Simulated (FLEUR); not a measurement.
# CrCuO2: parallel and opposed starts, part 2 of 3

Does CrCuO2 prefer parallel or opposed moments?

FLEUR MaX-R8.1; PBEsol with U = 4.4 eV, J = 0.9 eV on Cr d and U = 6.9 eV, J = 0.9 eV on Cu d; all-electron FLAPW, Dirac cores, scalar-relativistic bands.

So far, largest spin moment in the muffin-tin sphere (μB): step 2 (order 1, typed as ferro ++) 2.86.

### 3. Start 2: antiferro q=(0,1/2,1/2) +-+-

An opposed order shows whether neighbours prefer unlike signs.

The cell is doubled to 8 atoms to hold this order. The mesh is halved along the doubled vector, so that both cells sample the same points. The k list default-1 (kpts.xml, not shown) is a Γ-centred 8×4×8 mesh. The seed on Cu dies away in this run, so the pattern is judged on the other seeded atoms.

The input, inp.xml:

```
<?xml version="1.0" encoding="UTF-8" standalone="no"?>
<fleurInput fleurInputVersion="0.39">
   <comment>
      CrCuO2
   </comment>
   <calculationSetup>
      <cutoffs Kmax="4.4" Gmax="13.2" GmaxXC="13.2" numbands="0"/>
      <scfLoop itmax="130" minDistance="0.0001" maxIterBroyd="15" imix="Anderson" alpha="0.05" precondParam="0.0" spinf="2.0" sdNocoIR="T"/>
      <coreElectrons ctail="T" frcor="F" kcrel="0" coretail_lmax="0"/>
      <xcFunctional name="PBEs" relativisticCorrections="F"/>
      <magnetism jspins="2"/>
      <soc l_soc="F" theta="0.0" phi="0.0" spav="F"/>
      <expertModes spex="0" secvar="F"/>
      <geometryOptimization l_f="F" forcealpha="1.0" forcemix="BFGS" epsdisp="0.00001" epsforce="0.00001"/>
      <ldaU l_linMix="F" mixParam="0.05" spinf="1.0"/>
   </calculationSetup>
   <cell>
      <bzIntegration valenceElectrons="74.0" mode="hist" fermiSmearingEnergy="0.00110248">
         <kPointListSelection listName="default-1"/>
         <xi:include xmlns:xi="http://www.w3.org/2001/XInclude" href="kpts.xml"> </xi:include>
      </bzIntegration>
      <xi:include xmlns:xi="http://www.w3.org/2001/XInclude" href="sym.xml"> </xi:include>
      <bulkLattice scale="1.0">
         <bravaisMatrix>
            <row-1>    2.8094558294428196     1.6220400793972072    10.7714389102200006</row-1>
            <row-2>   -5.6189116588856391     3.2440801587944144    21.5428778204400011</row-2>
            <row-3>   -2.8094558294428196    -1.6220400793972072    21.5428778204400011</row-3>
         </bravaisMatrix>
      </bulkLattice>
   </cell>
   <atomSpecies>
      <species name="Chromium (3.000" element="Cr" atomicNumber="24">
         <mtSphere radius="2.44" gridPoints="807" logIncrement="0.015"/>
         <atomicCutoffs lmax="10" lnonsphr="8"/>
         <electronConfig flipSpins="F">
            <coreConfig>(1s1/2) (2s1/2) (2p1/2) (2p3/2)</coreConfig>
            <valenceConfig>(3s1/2) (3p1/2) (3p3/2) (4s1/2) (3d3/2) (3d5/2)</valenceConfig>
            <stateOccupation state="(4s1/2)" spinUp="0.5" spinDown="0.5"/>
            <stateOccupation state="(3d3/2)" spinUp="1.0" spinDown="1.0"/>
            <stateOccupation state="(3d5/2)" spinUp="3.0" spinDown="0.0"/>
         </electronConfig>
         <energyParameters s="4" p="4" d="3" f="4"/>
         <ldaU l="2" U="4.4" J="0.9" l_amf="F"/>
         <lo type="SCLO" l="0" n="3" eDeriv="0"/>
         <lo type="SCLO" l="1" n="3" eDeriv="0"/>
      </species>
      <species name="Chromium (-3.000" element="Cr" atomicNumber="24">
         <mtSphere radius="2.44" gridPoints="807" logIncrement="0.015"/>
         <atomicCutoffs lmax="10" lnonsphr="8"/>
         <electronConfig flipSpins="F">
            <coreConfig>(1s1/2) (2s1/2) (2p1/2) (2p3/2)</coreConfig>
            <valenceConfig>(3s1/2) (3p1/2) (3p3/2) (4s1/2) (3d3/2) (3d5/2)</valenceConfig>
            <stateOccupation state="(4s1/2)" spinUp="0.5" spinDown="0.5"/>
            <stateOccupation state="(3d3/2)" spinUp="1.0" spinDown="1.0"/>
            <stateOccupation state="(3d5/2)" spinUp="0.0" spinDown="3.0"/>
         </electronConfig>
         <energyParameters s="4" p="4" d="3" f="4"/>
         <ldaU l="2" U="4.4" J="0.9" l_amf="F"/>
         <lo type="SCLO" l="0" n="3" eDeriv="0"/>
         <lo type="SCLO" l="1" n="3" eDeriv="0"/>
      </species>
      <species name="Copper (Cu1.001" element="Cu" atomicNumber="29">
         <mtSphere radius="2.17" gridPoints="717" logIncrement="0.017"/>
         <atomicCutoffs lmax="8" lnonsphr="6"/>
         <electronConfig flipSpins="F">
            <coreConfig>(1s1/2) (2s1/2) (2p1/2) (2p3/2) (3s1/2) (3p1/2) (3p3/2)</coreConfig>
            <valenceConfig>(4s1/2) (3d3/2) (3d5/2)</valenceConfig>
            <stateOccupation state="(4s1/2)" spinUp="1.0" spinDown="0.0"/>
         </electronConfig>
         <energyParameters s="4" p="4" d="3" f="4"/>
         <ldaU l="2" U="6.9" J="0.9" l_amf="F"/>
      </species>
      <species name="Copper (Cu-1.001" element="Cu" atomicNumber="29">
         <mtSphere radius="2.17" gridPoints="717" logIncrement="0.017"/>
         <atomicCutoffs lmax="8" lnonsphr="6"/>
         <electronConfig flipSpins="F">
            <coreConfig>(1s1/2) (2s1/2) (2p1/2) (2p3/2) (3s1/2) (3p1/2) (3p3/2)</coreConfig>
            <valenceConfig>(4s1/2) (3d3/2) (3d5/2)</valenceConfig>
            <stateOccupation state="(4s1/2)" spinUp="0.0" spinDown="1.0"/>
         </electronConfig>
         <energyParameters s="4" p="4" d="3" f="4"/>
         <ldaU l="2" U="6.9" J="0.9" l_amf="F"/>
      </species>
      <species name="Oxygen (O)" element="O" atomicNumber="8">
         <mtSphere radius="1.23" gridPoints="407" logIncrement="0.026"/>
         <atomicCutoffs lmax="6" lnonsphr="4"/>
         <electronConfig flipSpins="F">
            <coreConfig>(1s1/2)</coreConfig>
            <valenceConfig>(2s1/2) (2p1/2) (2p3/2)</valenceConfig>
            <stateOccupation state="(2p1/2)" spinUp="0.666667" spinDown="0.666667"/>
            <stateOccupation state="(2p3/2)" spinUp="1.333333" spinDown="1.333333"/>
         </electronConfig>
         <energyParameters s="2" p="2" d="3" f="4"/>
      </species>
   </atomSpecies>
   <atomGroups>
      <atomGroup species="Chromium (3.000">
         <relPos label="                   1">1.000/2.000 .0000000000 1.000/2.000</relPos>
         <force calculate="T" relaxXYZ="TTT"/>
      </atomGroup>
      <atomGroup species="Chromium (-3.000">
         <relPos label="                   2">1.000/2.000 1.000/2.000 1.000/2.000</relPos>
         <force calculate="T" relaxXYZ="TTT"/>
      </atomGroup>
      <atomGroup species="Copper (Cu1.001">
         <relPos label="                   3">.0000000000 .0000000000 .0000000000</relPos>
         <force calculate="T" relaxXYZ="TTT"/>
      </atomGroup>
      <atomGroup species="Copper (Cu-1.001">
         <relPos label="                   4">.0000000000 1.000/2.000 .0000000000</relPos>
         <force calculate="T" relaxXYZ="TTT"/>
      </atomGroup>
      <atomGroup species="Oxygen (O)">
         <relPos label="                   5">.1079200000 .0000000000 .1079200000</relPos>
         <relPos label="                   7">-.1079200000 .0000000000 -.1079200000</relPos>
         <force calculate="T" relaxXYZ="TTT"/>
      </atomGroup>
      <atomGroup species="Oxygen (O)">
         <relPos label="                   6">.1079200000 1.000/2.000 .1079200000</relPos>
         <relPos label="                   8">-.1079200000 1.000/2.000 -.1079200000</relPos>
         <force calculate="T" relaxXYZ="TTT"/>
      </atomGroup>
   </atomGroups>
   <output dos="F" band="F" slice="F">
      <bandDOS minEnergy="-.5*Htr" maxEnergy="0.5*Htr" sigma="0.015" storeEVData="T"/>
      <plotting iplot="0" polar="F">
         <plot TwoD="T" vec1="  1.0  0.0  0.0" vec2="  0.0  1.0  0.0" vec3="  0.0  0.0  1.0" zero="  0.0  0.0  0.0" file="plot"/>
      </plotting>
      <moessbauerParams electricFieldGradient="F" isomerShift="F" coreHyperfine="F" valenceHyperfine="F"/>
   </output>
</fleurInput>
```

The input, crystal.txt:

```
CrCuO2
&input film=F cartesian=F /
1.48670000000  0.85834664520  5.70000000000
-2.97340000000  1.71669329040  11.40000000000
-1.48670000000  -0.85834664520  11.40000000000
1.8897261246
1.0 1.0 1.0

8
24 0.50000000000  0.00000000000  0.50000000000 : 3.000
24 0.50000000000  0.50000000000  0.50000000000 : -3.000
29 0.00000000000  0.00000000000  0.00000000000 : 1.001
29 0.00000000000  0.50000000000  0.00000000000 : -1.001
8 0.10792000000  0.00000000000  0.10792000000
8 0.10792000000  0.50000000000  0.10792000000
8 0.89208000000  0.00000000000  0.89208000000
8 0.89208000000  0.50000000000  0.89208000000

&kpt div1=8 div2=4 div3=8 gamma=T /
```

Launch:

```console
OMP_NUM_THREADS=1 inpgen -f crystal.txt > inpgen.log  # inp.xml is then edited as shown
OMP_NUM_THREADS=1 mpirun -n 4 fleur_MPI > fleur.log
```

Log:

```text
[banner, memory and clock lines left out]
Welcome to FLEUR        (www.flapw.de)
      MaX-Release 8.1          (www.max-centre.eu)

 ========== k-point set info ==========
 Selected k-point list: default-1
 k-point list type: mesh
 8 x 4 x 8
 Number of k points: 132

 ------------Calculation Setup---------------------------
 Number of PE/node        :            4
 Number of OMP-threads    :            1
 k-points in parallel     :            4
 pe's per k-point         :            1
 No of k-point loops      :           33
 Eigenvalue solver        :       lapack
 Number of basis functions:          912
 Approximate size of matrices (H+S) per k-point:         0.012 GB
 no density matrix found ... skipping LDA+U
 Reset of history
 Iteration:     1   Distance:      43.97217387 me/bohr^3
 Iteration:     2   Distance:      33.08026922 me/bohr^3
 Iteration:     3   Distance:      28.68885705 me/bohr^3
 Iteration:     4   Distance:      16.14811994 me/bohr^3
 Iteration:     5   Distance:      18.80736312 me/bohr^3
 Iteration:     6   Distance:       4.98833524 me/bohr^3
 Iteration:     7   Distance:       3.67630852 me/bohr^3
 Iteration:     8   Distance:       1.85843609 me/bohr^3
 Iteration:     9   Distance:       1.34166082 me/bohr^3
 Iteration:    10   Distance:       0.55596688 me/bohr^3
 Iteration:    11   Distance:       0.45044786 me/bohr^3
 Iteration:    12   Distance:       0.35593755 me/bohr^3
 Iteration:    13   Distance:       0.23623860 me/bohr^3
 Iteration:    14   Distance:       0.09882357 me/bohr^3
 Iteration:    15   Distance:       0.05897511 me/bohr^3
 Iteration:    16   Distance:       0.02299122 me/bohr^3
 Iteration:    17   Distance:       0.02249203 me/bohr^3
 Iteration:    18   Distance:       0.01825793 me/bohr^3
 Iteration:    19   Distance:       0.00785409 me/bohr^3
 Iteration:    20   Distance:       0.00645973 me/bohr^3
 Iteration:    21   Distance:       0.00422682 me/bohr^3
 Iteration:    22   Distance:       0.00392389 me/bohr^3
 Iteration:    23   Distance:       0.00119807 me/bohr^3
 Iteration:    24   Distance:       0.00047417 me/bohr^3
 Iteration:    25   Distance:       0.00038989 me/bohr^3
 Iteration:    26   Distance:       0.00032352 me/bohr^3
 Iteration:    27   Distance:       0.00014957 me/bohr^3
 Iteration:    28   Distance:       0.00016898 me/bohr^3
 Iteration:    29   Distance:       0.00005975 me/bohr^3

 ********************************************************************
 Run finished successfully
 Stop message:
   all done
 ********************************************************************

--- out.xml (last complete iteration) ---
<iteration numberForCurrentRun="   29" overallNumber="   29">
         [... left out ...]
         <bandgap value="2.5600107960" units="eV"/>
         <sumValenceSingleParticleEnergies value="-21.8610467210" units="Htr"/>
         <FermiEnergy value="0.2464221334" units="Htr"/>
         <valenceDensity>
            <mtCharges spin="1">
               <mtCharge atomType="1" total="7.9946484" s="1.1763476" p="3.2626218" d="3.4310323" f="0.0866811"/>
               <mtCharge atomType="2" total="5.1802270" s="1.1599480" p="3.2424619" d="0.6492339" f="0.0877947"/>
               <mtCharge atomType="3" total="4.9440861" s="0.1677589" p="0.1182730" d="4.6327495" f="0.0176411"/>
               <mtCharge atomType="4" total="4.9372817" s="0.1732990" p="0.1190846" d="4.6193614" f="0.0178297"/>
               <mtCharge atomType="5" total="1.9019954" s="0.5888451" p="1.3109856" d="0.0019202" f="0.0002063"/>
               <mtCharge atomType="6" total="1.9029518" s="0.5882681" p="1.3121012" d="0.0022869" f="0.0002514"/>
            </mtCharges>
            <mtCharges spin="2">
               <mtCharge atomType="1" total="5.1802270" s="1.1599480" p="3.2424619" d="0.6492339" f="0.0877947"/>
               <mtCharge atomType="2" total="7.9946484" s="1.1763476" p="3.2626218" d="3.4310323" f="0.0866811"/>
               <mtCharge atomType="3" total="4.9372817" s="0.1732990" p="0.1190846" d="4.6193614" f="0.0178297"/>
               <mtCharge atomType="4" total="4.9440861" s="0.1677589" p="0.1182730" d="4.6327495" f="0.0176411"/>
               <mtCharge atomType="5" total="1.9029518" s="0.5882681" p="1.3121012" d="0.0022869" f="0.0002514"/>
               <mtCharge atomType="6" total="1.9019954" s="0.5888451" p="1.3109856" d="0.0019202" f="0.0002063"/>
            </mtCharges>
            <spinDependentCharge spin="1" total="37.0000000" interstitial="6.3338624" mtSpheres="30.6661376"/>
            <spinDependentCharge spin="2" total="37.0000000" interstitial="6.3338624" mtSpheres="30.6661376"/>
            <totalCharge value="74.0000000000"/>
         </valenceDensity>
         [... left out ...]
         <magneticMomentsInMTSpheres units="muBohr">
            <globalMagMoment atomType="1" vec="0.00000   0.00000   2.81442"/>
            <localMagMoment atomType="1" vec="0.00000   0.00000   2.81442"/>
            <globalMagMoment atomType="2" vec="0.00000   0.00000  -2.81442"/>
            <localMagMoment atomType="2" vec="0.00000   0.00000  -2.81442"/>
            <globalMagMoment atomType="3" vec="0.00000   0.00000   0.00681"/>
            <localMagMoment atomType="3" vec="0.00000   0.00000   0.00681"/>
            <globalMagMoment atomType="4" vec="0.00000   0.00000  -0.00681"/>
            <localMagMoment atomType="4" vec="0.00000   0.00000  -0.00681"/>
            <globalMagMoment atomType="5" vec="0.00000   0.00000  -0.00096"/>
            <localMagMoment atomType="5" vec="0.00000   0.00000  -0.00096"/>
            <globalMagMoment atomType="6" vec="0.00000   0.00000   0.00096"/>
            <localMagMoment atomType="6" vec="0.00000   0.00000   0.00096"/>
         </magneticMomentsInMTSpheres>
         [... left out ...]
         <totalEnergy value="    -5706.8272583003" units="Htr">
            <sumOfEigenvalues value="    -3262.2218802827">
               <coreElectrons value="-3240.3608335617"/>
               <valenceElectrons value="-21.8610467210"/>
            </sumOfEigenvalues>
            <densityCoulombPotentialIntegral value="-8704.9081318968"/>
            <densityEffectivePotentialIntegral value="-9046.9294780853"/>
            <chargeDenXCDenIntegral value="-261.3152609298"/>
            <FockExchangeEnergyValence value="0.0000000000"/>
            <FockExchangeEnergyCore value="0.0000000000"/>
         [... left out ...]
            <dftUCorrection value="-2.3011445864"/>
            <tkbTimesEntropy value="0.0000000000"/>
            <freeEnergy value="-5706.8272583003"/>
            <extrapolationTo0K value="-5706.8272583003"/>
         </totalEnergy>
         [... left out ...]
         <ldaUDensityMatrixConvergence>
            <distance spin="1" distance="0.000003"/>
            <distance spin="2" distance="0.000003"/>
         </ldaUDensityMatrixConvergence>
         <densityConvergence units="me/bohr^3">
            <chargeDensity spin="1" distance="0.0000314324"/>
            <chargeDensity spin="2" distance="0.0000314859"/>
            <overallChargeDensity distance="0.0000197150"/>
            <spinDensity distance="0.0000597497"/>
         </densityConvergence>
      </iteration>
```

Wall time 10 min (4 MPI ranks of AMD EPYC 9R45, shared host); peak memory 0.99 GiB.

Spin moment in the muffin-tin sphere by atom:

| atom | spin moment in the muffin-tin sphere (μB) |
| --- | --- |
| Cr1 | 2.81 |
| Cr2 | -2.81 |
| Cu3 | 0.01 |
| Cu4 | -0.01 |
| O5 | 0.00 |
| O6 | 0.00 |
| O7 | 0.00 |
| O8 | 0.00 |

This step gave:

| Item | Value |
| --- | --- |
| free energy | -155290.6808 eV |
| program's band gap on this mesh (in a metal only a level spacing) | 2.560 eV |
| magnetization | 0 μB |
| final state | antiferromagnetic |

It lies 3.69 meV a seeded atom under the first start, and its largest moment is 2.81 μB against 2.86 μB.

(Continued in part 3 of 3.)

[Logs and program files are shortened in this print: banners, set-up blocks, solver, clock and traceback lines can be left out without a mark of their own.]

[Logs are printed without paths, hosts, clocks, repeated set-up lines and the standing remarks that a program may print on its own settings, such as how far it seeks lower states.]

[Hosts, paths, dates, database ids (printed as entryN), source tags and the programs' standing remarks are cut or masked in the printed files.]

[Where a cell is said to come from a database of computed structures, the database is the Materials Project.]
